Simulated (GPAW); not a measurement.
# Bilayer T-PtS2: surface electronic structure, part 2 of 2

Aim: the bands that angle-resolved photoemission would see on bilayer T-PtS2, and the vacuum level. Spin–orbit coupling is left out of the bands unless a step names it.

GPAW 26.7.0; DFT, PBEsol, PAW datasets of GPAW, plane waves, scalar-relativistic.

So far, gap on the k-mesh (eV): step 2 (the crystal that the slab is cut from) 0.829.

### Step 4. Bands by layer (continued)

From the valence-band maximum. Planar mean, electrostatic potential against z:

z (Å), planar mean, electrostatic potential (eV) and a bar from the least value:
```
      0.0        5.7 ##############################
      0.5        5.7 ##############################
      1.0        5.7 ##############################
      1.5        5.7 ##############################
      2.0        5.7 ##############################
      2.5        5.7 ##############################
      3.0        5.7 ##############################
      3.5        5.7 ##############################
      4.0        5.7 ##############################
      4.5        5.7 ##############################
      5.0        5.6 ##############################
      5.5        5.6 ##############################
      6.0        5.2 #############################
      6.5        3.3 ###########################
      7.0       -4.6 ################
      7.5      -14.9 #
      8.0       -8.9 #########
      8.5      -15.5 
      9.0      -12.6 ####
      9.5      -10.5 #######
     10.0      -13.0 ####
     10.5       -0.1 ######################
     11.0        4.1 ############################
     11.5        3.4 ###########################
     12.0       -3.6 #################
     12.5      -15.3 
     13.0       -9.2 #########
     13.5      -15.3 
     14.0      -12.9 ####
     14.5       -9.8 ########
     15.0      -13.9 ##
     15.5       -0.6 #####################
     16.0        4.3 ############################
     16.5        5.4 ##############################
     17.0        5.6 ##############################
     17.5        5.6 ##############################
     18.0        5.7 ##############################
     18.5        5.7 ##############################
     19.0        5.7 ##############################
     19.5        5.7 ##############################
     20.0        5.7 ##############################
     20.5        5.7 ##############################
     21.0        5.7 ##############################
     21.5        5.7 ##############################
     22.0        5.7 ##############################
```

The DOS has structure finer than the step of the table below, so its rows give means over 0.5 eV, whole bins alone (the curve runs from -16.3 to 5.01 eV). Peaks (eV: height): -12.89: 13.0, -6.09: 10.6, -4.29: 9.51, -2.89: 12.6, -1.89: 6.89, -0.99: 7.96, 2.01: 8.55.

DOS against E, zero at the valence-band maximum; means over each step:

| E (eV) | DOS (states/eV/cell) |
| --- | --- |
| -16.0 | 0 |
| -15.5 | 0.00172 |
| -15.0 | 0.484 |
| -14.5 | 1.23 |
| -14.0 | 1.54 |
| -13.5 | 2.70 |
| -13.0 | 7.41 |
| -12.5 | 2.61 |
| -12.0 | 0.0258 |
| -11.5 | 0 |
| -11.0 | 0 |
| -10.5 | 0 |
| -10.0 | 0 |
| -9.5 | 0 |
| -9.0 | 0 |
| -8.5 | 0 |
| -8.0 | 0 |
| -7.5 | 0.312 |
| -7.0 | 2.19 |
| -6.5 | 6.19 |
| -6.0 | 8.25 |
| -5.5 | 5.14 |
| -5.0 | 3.74 |
| -4.5 | 7.76 |
| -4.0 | 5.10 |
| -3.5 | 1.60 |
| -3.0 | 8.14 |
| -2.5 | 4.36 |
| -2.0 | 5.22 |
| -1.5 | 5.75 |
| -1.0 | 6.06 |
| -0.5 | 1.57 |
| 0.0 | 0.617 |
| 0.5 | 0.0252 |
| 1.0 | 2.29 |
| 1.5 | 5.02 |
| 2.0 | 6.90 |
| 2.5 | 1.74 |
| 3.0 | 0.0228 |
| 3.5 | 0 |
| 4.0 | 0 |
| 4.5 | 0.0617 |

Electrostatic potential energy averaged over the atom's compensation charge by atom:

| atom | electrostatic potential energy averaged over the atom's compensation charge (eV) |
| --- | --- |
| S1 | -187 |
| Pt2 | -93 |
| S3 | -188 |
| S4 | -188 |
| Pt5 | -93 |
| S6 | -187 |

States with weight above 0.08 nearest the zero at K of the zone, within the window kept, -7.4 to 5.0 eV (levels that the program groups as degenerate share a row):

```csv
E (eV),"weight, total","weight, top","weight, middle"
-4.33,2.00,0.67,0.67
-4.22,2.00,0.77,0.46
-3.40,1.00,0.29,0.41
-3.32,1.00,0.40,0.19
-3.29,1.00,0.36,0.28
-2.80,1.00,0.26,0.49
-1.68,2.00,0.67,0.67
-1.39,2.00,0.78,0.45
1.13,2.00,0.67,0.65
1.84,2.00,0.60,0.79
```

States with weight above 0.08 nearest the zero at Γ of the zone, within the window kept, -7.4 to 5.0 eV (levels that the program groups as degenerate share a row):

| E (eV) | weight, total | weight, top | weight, middle |
| --- | --- | --- | --- |
| -3.74 | 2.00 | 0.78 | 0.43 |
| -3.73 | 2.00 | 0.79 | 0.42 |
| -2.17 | 1.00 | 0.24 | 0.52 |
| -1.51 | 2.00 | 0.81 | 0.38 |
| -1.09 | 2.00 | 0.54 | 0.91 |
| -0.96 | 2.00 | 0.58 | 0.84 |
| -0.36 | 1.00 | 0.24 | 0.52 |
| 2.38 | 2.00 | 0.58 | 0.84 |
| 2.68 | 2.00 | 0.56 | 0.87 |
| 4.73 | 1.00 | 0.28 | 0.42 |

States with weight above 0.08 nearest the zero at M of the zone, within the window kept, -7.4 to 5.0 eV (levels that the program groups as degenerate share a row):

```
E (eV)  weight, total  weight, top  weight, middle
 -2.93           1.00         0.41            0.18
 -2.75           1.00         0.32            0.36
 -2.74           1.00         0.31            0.38
 -2.45           1.00         0.42            0.15
 -2.36           1.00         0.46            0.09
 -1.63           1.00         0.24            0.51
  1.89           1.00         0.32            0.36
  2.07           1.00         0.28            0.44
  2.28           1.00         0.35            0.29
  2.52           1.00         0.28            0.43
```

The largest force component on a free atom is 0.014 eV/Å, so the atoms are at rest for these settings too.

### Step 5. Outcome

- ionisation potential: 5.66 eV
- electron affinity (Kohn–Sham): 4.78 eV

What this shows: The valence top of bilayer T-PtS2 lies 5.66 eV below the vacuum and the lowest empty level 4.78 eV. The gap on the path is indirect, from a point between K and Γ to a point between Γ and M. The in-plane lattice is the parent's, not this functional's own, and band edges are sensitive to such strain. Spin–orbit coupling is left out, which matters for the heavy atoms here. The affinity uses the Kohn–Sham gap, which is too small, so the true affinity is lower and the true ionisation potential usually higher.

Measured cost of the runs behind these results (GPAW, PBEsol, PtS2, cutoff 420 eV), all on 4 MPI ranks of Intel Xeon 6975P-C (Granite Rapids), shared host:

| run | atoms | k-mesh | wall time |
| --- | --- | --- | --- |
| SCF | 3 | 6×6×6 | 8.6 s |
| relaxation | 6 | 6×6×1 | 61 s |
| SCF and bands | 6 | 12×12×1 | 1.7 min |

[Logs are printed without paths, hosts, clocks, repeated set-up lines and the standing remarks that a program may print on its own settings, such as how far it seeks lower states.]

[Hosts, paths, dates, database ids (printed as entryN), source tags and the programs' standing remarks are cut or masked in the printed files.]

[Maps of the electrostatic potential energy from the unnamed code leave out the sawtooth potential of an applied field or a dipole correction, so their vacuum need not be flat; work functions include it.]
